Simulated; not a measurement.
# MgS (F-43m):S_i (6-fold void), thermodynamic levels from a 54-atom cell

Aim: at which Fermi levels does S_i (6-fold void) in MgS (F-43m) change its charge? The model is a cell of 54 host atoms with 1 S put in.

Main program and level: unnamed code; place-levels on r2SCAN runs: charge-transition levels and formation energies with image-charge correction and potential alignment at the atomic sites; PAW set soft_1.

## Step 1: The structure

The cell holds 55 atoms: 27 Mg and 28 S. Cell: a = 12.014 Å, b = 12.014 Å, c = 12.014 Å, α = 60.0°, β = 60.0°, γ = 60.0°. It derives from MgS (space group F-43m). Nearest the centre at fractional (0.708, 0.208, 0.208): S55 at 0.00 Å, S38 at 2.35 Å, Mg39 at 2.35 Å, Mg43 at 2.35 Å, S44 at 2.35 Å, S40 at 2.35 Å, Mg45 at 2.35 Å, S26 at 3.68 Å.

Structure file:

```xyz
55
Lattice="0.0000 8.4952 8.4952 8.4952 0.0000 8.4952 8.4952 8.4952 0.0000" Properties=species:S:1:pos:R:3 pbc="T T T"
Mg    0.0000    0.0000    0.0000
S     1.4159    1.4159    1.4159
Mg    2.8317    2.8317    0.0000
S     4.2476    4.2476    1.4159
Mg    5.6634    5.6634    0.0000
S     7.0793    7.0793    1.4159
Mg    2.8317    0.0000    2.8317
S     4.2476    1.4159    4.2476
Mg    5.6634    2.8317    2.8317
S     7.0793    4.2476    4.2476
Mg    8.4952    5.6634    2.8317
S     9.9110    7.0793    4.2476
Mg    5.6634    0.0000    5.6634
S     7.0793    1.4159    7.0793
Mg    8.4952    2.8317    5.6634
S     9.9110    4.2476    7.0793
Mg   11.3269    5.6634    5.6634
S    12.7427    7.0793    7.0793
Mg    0.0000    2.8317    2.8317
S     1.4159    4.2476    4.2476
Mg    2.8317    5.6634    2.8317
S     4.2476    7.0793    4.2476
Mg    5.6634    8.4952    2.8317
S     7.0793    9.9110    4.2476
Mg    2.8317    2.8317    5.6634
S     4.2476    4.2476    7.0793
Mg    5.6634    5.6634    5.6634
S     7.0793    7.0793    7.0793
Mg    8.4952    8.4952    5.6634
S     9.9110    9.9110    7.0793
Mg    5.6634    2.8317    8.4952
S     7.0793    4.2476    9.9110
Mg    8.4952    5.6634    8.4952
S     9.9110    7.0793    9.9110
Mg   11.3269    8.4952    8.4952
S    12.7427    9.9110    9.9110
Mg    0.0000    5.6634    5.6634
S     1.4159    7.0793    7.0793
Mg    2.8317    8.4952    5.6634
S     4.2476    9.9110    7.0793
Mg    5.6634   11.3269    5.6634
S     7.0793   12.7427    7.0793
Mg    2.8317    5.6634    8.4952
S     4.2476    7.0793    9.9110
Mg    5.6634    8.4952    8.4952
S     7.0793    9.9110    9.9110
Mg    8.4952   11.3269    8.4952
S     9.9110   12.7427    9.9110
Mg    5.6634    5.6634   11.3269
S     7.0793    7.0793   12.7427
Mg    8.4952    8.4952   11.3269
S     9.9110    9.9110   12.7427
Mg   11.3269   11.3269   11.3269
S    12.7427   12.7427   12.7427
S     3.5396    7.7872    7.7872
```

The host's dielectric constants go in as inputs: 4.14 for the electrons alone, 6.73 with the ions, computed on the host (DFPT, PBEsol, on the r2SCAN cell), and a cell off the functional's own equilibrium shifts the ionic part.

The cell's shortest repeat is 12.0 Å.

## Step 2: Charge states

A transition level is the Fermi level at which two charge states cost the same, so each charge needs its own total energy, at its own relaxed structure.

Random displacements of about 0.05 Å break the site symmetry at the start, so that the relaxation can reach a distorted minimum if there is one. Forces are taken at one point at (¼, ¼, ¼). The cell holds 2 electrons more than the neutral one, with a uniform background that keeps it neutral on the whole.

The sampling was tested on the host first: at the k-points planned (1x1x1 shifted 0.25 0.25 0.25) its energy lies 0.020 eV an atom from the dense-mesh value, under the bound of 0.02 eV set for this test; that bounds the host's error, not the defect's.

One state's input; the others differ in charge, spin, start and seed, and in occupations where the table says so.

Input file qm2.relax/input.yaml:

```yaml
crystal:
  lattice:
    - [0.0, 2.83172021, 2.83172021]
    - [2.83172021, 0.0, 2.83172021]
    - [2.83172021, 2.83172021, 0.0]
  atoms:
    - { symbol: Mg, position: [0.0, 0.0, 0.0] }
    - { symbol: S, position: [0.25, 0.25, 0.25] }
  supercell: [3, 3, 3]
  defects:
    - { interstitial: { symbol: S, position: [0.708333, 0.208333, 0.208333] } }
total_charge: -2
basis:
  ecutwfc: 500
  xc_grid: 2
hamiltonian:
  xc: r2scan
  pseudopotentials: { kind: paw, paw: { folder: soft_1 } }
kpoints:
  mp_grid: { grid: [1, 1, 1], shift: [0.25, 0.25, 0.25] }
scf:
  occupations: { method: fixed }
  max_iter: 60
output:
  forces: true
  charged_corrections: { epsilon: 4.14, static_epsilon: 6.73 }
relax:
  f_tol: 0.02
  max_steps: 80
  random_displacement: { amplitude: 0.05, seed: 428 }
checkpoint:
  write: "../qm2.relax.run"
  compress: false
  write_wavefunctions: true
  write_every: 100000
```

Run with:

```console
$ dft run input.yaml --threads 4 --pin off --max-ram 15073MiB --backend cpu --events-out ev --progress --plain --runs-dir out
```

Defect states can disperse in a cell of this size, so the energy is taken again at a 2×2×2 shifted mesh, on the relaxed structure.

The run of this state that the levels use, under r2SCAN:

Input file qm2.point/input.yaml:

```yaml
crystal:
  checkpoint: "../qm2.relax.run"
  host: checkpoint
total_charge: -2
basis:
  ecutwfc: 500
  xc_grid: 2
hamiltonian:
  xc: r2scan
  pseudopotentials: { kind: paw, paw: { folder: soft_1 } }
kpoints:
  mp_grid: { grid: [2, 2, 2], shift: [0.5, 0.5, 0.5] }
scf:
  occupations: { method: fermi_dirac, width: 0.01 }
  max_iter: 60
output:
  forces: true
  eigenvalues: true
  charged_corrections:
    epsilon: 4.14
    static_epsilon: 6.73
    defect_position: [0.708333, 0.208333, 0.208333]
  eigenstates: { localisation: true }
  populations: true
  band_densities: [{ bands: [v1, v1] }, { bands: [c1, c1] }]
  write_density: true
  write_potential: true
  volumetric_format: npy
checkpoint:
  read: "../qm2.relax.run"
  write: "../qm2.point.run"
  compress: false
  write_wavefunctions: false
  write_every: 100000
```

Relaxations under r2SCAN at one point at (¼, ¼, ¼); times on 4 threads of Arm Neoverse V1, shared host:

| charge | moment (μB) | occupations | outcome | steps | largest displacement against the far atoms (Å) | time |
| --- | --- | --- | --- | --- | --- | --- |
| −2 | 0 | fixed | converged | 12 | 1.23 | 4.4 min |
| −1 | 1 | fixed | converged | 11 | 1.01 | 11 min |
| 0 | 0 | fixed | converged | 12 | 1.44 | 5.2 min |
| +1 | 1 | fixed | converged | 14 | 1.44 | 18 min |

Single points under r2SCAN at a 2×2×2 shifted mesh; times on 4 threads of Arm Neoverse V1, shared host:

| charge | moment (μB) | occupations | outcome | time |
| --- | --- | --- | --- | --- |
| −2 | 0 | fermi-dirac | converged | 2.9 min |
| −1 | 1 | fermi-dirac | converged | 7 min |
| 0 | 0 | fermi-dirac | converged | 2.7 min |
| +1 | 1 | fermi-dirac | converged | 7.7 min |

Distances (Å) from S55 to the nearest atoms after relaxation with r2SCAN:

```csv
charge,moment (μB),1.,2.,3.,4.,5.,6.
−2,0,Mg 2.33,Mg 2.33,Mg 2.33,Mg 2.33,S 3.11,S 3.11
−1,1,Mg 2.32,Mg 2.42,Mg 2.53,Mg 2.53,S 2.59,S 3.17
0,0,S 2.10,Mg 2.36,Mg 2.57,Mg 2.57,S 3.04,S 3.45
+1,1,S 2.04,Mg 2.45,Mg 2.65,Mg 2.72,S 3.07,S 3.34
```

## Step 3: place-levels, r2SCAN

A charged cell interacts with its images and the background, and its potential has another zero than the host's. place-levels removes the first by a point-charge model, screened by the static dielectric constant since the ions have relaxed around the charge, and the second by comparing potentials at atoms far from the defect.

The host is a run of the defect-free crystal in the same cutoffs, grids and k-points, so that basis and sampling errors cancel in part in the differences. The host is run in a cell of 2 atoms on a matching mesh. Its band edges are searched through the zone by a band path, so the gap is smaller than, or equal to, that on the mesh. Chemical potentials are energies per atom of S (S12 rings, Pnnm, not the stable S8 form), run with the same functional and cutoff.

Input file levels.point.yaml:

```yaml
host:
  run: host.point.run
states: [qm2.point.run, qm1_M1.point.run, q0.point.run, qp1_M1.point.run]
geometry_from:
  qm2.point.run: qm2.relax.run
  qm1_M1.point.run: qm1_M1.relax.run
  q0.point.run: q0.relax.run
  qp1_M1.point.run: qp1_M1.relax.run
  host.point.run: host.relax.run
chemical_potentials:
  S:
    energy: -905.804739
    dataset: "<sha256 of the dataset>"
epsilon: 4.14
static_epsilon: 6.73
vertical:
  - { from: qm2.point.run, to: qm2.point_neutral.run }
  - { from: qm1_M1.point.run, to: qm1_M1.point_neutral.run }
  - { from: qp1_M1.point.run, to: qp1_M1.point_neutral.run }
```

Run with:

```console
$ dft place-levels levels.point.yaml -- --threads 4 --pin off --max-ram 15073MiB
```

Numbers of over 12 decimals in the logs are rounded to 6 here.

Log:

```text
[... repeated set-up lines and file paths are left out, and long positions are rounded to six places ...]
(+1/0) 0.420 eV above the valence edge, 3.723 eV under the conduction edge
(0/-1) 3.733 eV above the valence edge, 0.410 eV under the conduction edge; not on the lower envelope
(-1/-2) 2.929 eV above the valence edge, 1.213 eV under the conduction edge; not on the lower envelope
(0/-2) 3.331 eV above the valence edge, 0.811 eV under the conduction edge: charges between them are lowest nowhere
formation energy of charge +1: +1.281 eV with the Fermi level at the valence edge
formation energy of charge 0: +1.701 eV with the Fermi level at the valence edge
formation energy of charge -1: +5.434 eV with the Fermi level at the valence edge
formation energy of charge -2: +8.363 eV with the Fermi level at the valence edge
vertical -2 to 0: no energy, since no alignment is typed
  the change from vertical[0].from (qm2.point.run) to vertical[0].to (qm2.point_neutral.run): by its potential at epsilon 4.14 it stands at 0.589 0.252 0.252, with an rms radius of about 3.0 Å (1.7 1.7 1.7 Å across the planes of the cell's vectors); [...]
vertical -1 to 0: no energy, since no alignment is typed
  the change from vertical[1].from (qm1_M1.point.run) to vertical[1].to (qm1_M1.point_neutral.run): by its spins about the atoms it stands at 0.685 0.349 0.136, with an rms radius of about 2.5 Å (1.3 1.3 1.6 Å across the planes of the cell's vectors); [...]
vertical +1 to 0: no energy, since no alignment is typed
  the change from vertical[2].from (qp1_M1.point.run) to vertical[2].to (qp1_M1.point_neutral.run): its place and width are not told
  edges by r2scan, gap 4.143 eV; the host is sampled to repeats of 24.03 Å
  the defect's cells are sampled to repeats of 24.03 Å, like sampling
  charge +1: -77466.0226 eV with its correction of +0.441 eV, at epsilon 6.73, aligned at sites: +0.1521 eV, mean over 16 atomic sites at or beyond 6.01 Å from the defect at [0.7083, 0.2083, 0.2083], with +0.029636 for the charge's moments and without [...]
  charge 0: +0.000 eV for its dipole among its images, +0.000 omitted
  charge -1: -77456.2472 eV with its correction of +0.127 eV, at epsilon 6.73, aligned at sites: +0.1619 eV, mean over 16 atomic sites at or beyond 6.01 Å from the defect at [0.7083, 0.2083, 0.2083], with +0.012049 for the charge's moments and without [...]
  charge -2: -77450.5065 eV with its correction of +0.883 eV, at epsilon 6.73, aligned at sites: +0.1358 eV, mean over 16 atomic sites at or beyond 6.01 Å from the defect at [0.7083, 0.2083, 0.2083], with -0.000000 for the charge's moments and without [...]
  of states[3] (qp1_M1.point.run): the width of its charge, or of the change of it in a vertical transition, is not read, and a band state would take no correction: the longest wave of the two runs' potentials is 1.33 times that of the charge at a point at [...]
  of states[1] (qm1_M1.point.run): stability_check_not_made
  of states[0] (qm2.point.run): it parts from the run at its places by a charge that spreads by about 1.7 Å along one vector (1.7 Å or more is wide), by its potential at epsilon 4.14, taken for that of held ions (one typed too small widens it), where the cell [...]
  of vertical[0].from (qm2.point.run): its displacements don't fall off away from the defect: farther atoms stand 0.013 Å off the host's places. [...]
  vertical[0].to (qm2.point_neutral.run): levels filled in part (TS 0.021 eV): its energy is of no whole electron's
  of vertical[0].to (qm2.point_neutral.run): its displacements don't fall off away from the defect: farther atoms stand 0.013 Å off the host's places. [...]
  of vertical[1].from (qm1_M1.point.run): stability_check_not_made
  of vertical[2].from (qp1_M1.point.run): its displacements don't fall off away from the defect: farther atoms stand 0.033 Å off the host's places. [...]
  of vertical[2].to (qp1_M1.point_neutral.run): its displacements don't fall off away from the defect: farther atoms stand 0.033 Å off the host's places. [...]
```

Run time: 0.43 s. Hardware: 4 threads of Arm Neoverse V1, shared host.

Under r2SCAN the gap is 4.14 eV, (+1/0) 0.42, (0/−1) 3.73, (−1/−2) 2.93 eV; the steps are inverted, so the lowest state changes at (0/−2) 3.33 eV.

Levels between the charges placed, in eV above the valence top:

|  | gap (eV) | (+1/0) | (0/−1) | (−1/−2) |
| --- | --- | --- | --- | --- |
| r2SCAN | 4.14 | 0.42 | 3.73 | 2.93 |

Corrections by state:

```csv
charge,moment (μB),image terms and alignment (eV),band filling (eV),ε used,"over the lowest of its charge, as the program ranks them, band filling apart (eV)"
+1,1.0,0.441,-,6.73,0.000
0,0.0,0.000,-,-,0.000
−1,1.0,0.127,-,6.73,0.000
−2,0.0,0.883,-,6.73,0.000
```

The charged structures listed were also run neutral, and place-levels reads from each pair, by the potential or the spins, how wide the charge is by which they differ; that can be the carrier of either run.

| charge | rms radius (Å) | spread where it is widest against the cell (Å) | wide from (Å) | reading |
| --- | --- | --- | --- | --- |
| −1 | 2.5 | 1.58 | 1.70 | narrow |
| −2 | 3.0 | 1.72 | 1.70 | wide |

The neutral runs of these pairs need not share the spin of the lowest neutral state, and very wide values only mean spread over the cell.

From the program's caveats on the states, each cut to its opening words:

- charge +1 (1 μB): the width of its charge, or of the change of it in a vertical transition, is not read, and a band state would take no correction: the longest wave of the two [...]
- charge +1 (1 μB): the far atoms show a dipole or second moment of the defect's charge, for which the correction takes or leaves out 0.069 eV: further moments aren't read, and [...]
- charge +1 (1 μB): its displacements don't fall off away from the defect: farther atoms stand 0.033 Å off the host's places
- charge +1 (1 μB), −1 (1 μB): flagged: stability check not made
- charge −2: it parts from the run at its places by a charge that spreads by about 1.7 Å along one vector (1.7 Å or more is wide), by its potential at epsilon 4.14, taken [...]
- charge −2: its displacements don't fall off away from the defect: farther atoms stand 0.013 Å off the host's places

Chemical potentials of the elements' reference phases, run alike. Formation energies (elemental references), with the Fermi level at the valence top and at the conduction bottom (gap 4.14 eV):

```csv
charge,at valence top (eV),at conduction bottom (eV),correction included (eV)
+1,1.28,5.42,0.44
0,1.70,1.70,0.00
−1,5.43,1.29,0.13
−2,8.36,0.08,0.88
```

Fermi level (eV), lowest formation energy (eV) and a bar:
```
     0.00       1.28 ######################
     0.38       1.66 #############################
     0.75       1.70 ##############################
     1.13       1.70 ##############################
     1.51       1.70 ##############################
     1.88       1.70 ##############################
     2.26       1.70 ##############################
     2.64       1.70 ##############################
     3.01       1.70 ##############################
     3.39       1.58 ############################
     3.77       0.83 ##############
     4.14       0.08
```

(Part 1 of 2 ends here.)

[Logs are printed without paths, hosts, clocks, repeated set-up lines and the standing remarks that a program may print on its own settings, such as how far it seeks lower states.]

[Hosts, paths, dates, database ids (printed as entryN), source tags and the programs' standing remarks are cut or masked in the printed files.]

[Where a table of states has a column of steps, it counts the stored structures, which are thinned; the runs took as many ionic steps or more.]

[A defect's name tells the site on which it was built; relaxed atoms can leave that site.]

[For some hosts the program warned that the k-mesh of the response run may be too coarse for force constants and the static dielectric constant; such warnings are not shown here.]
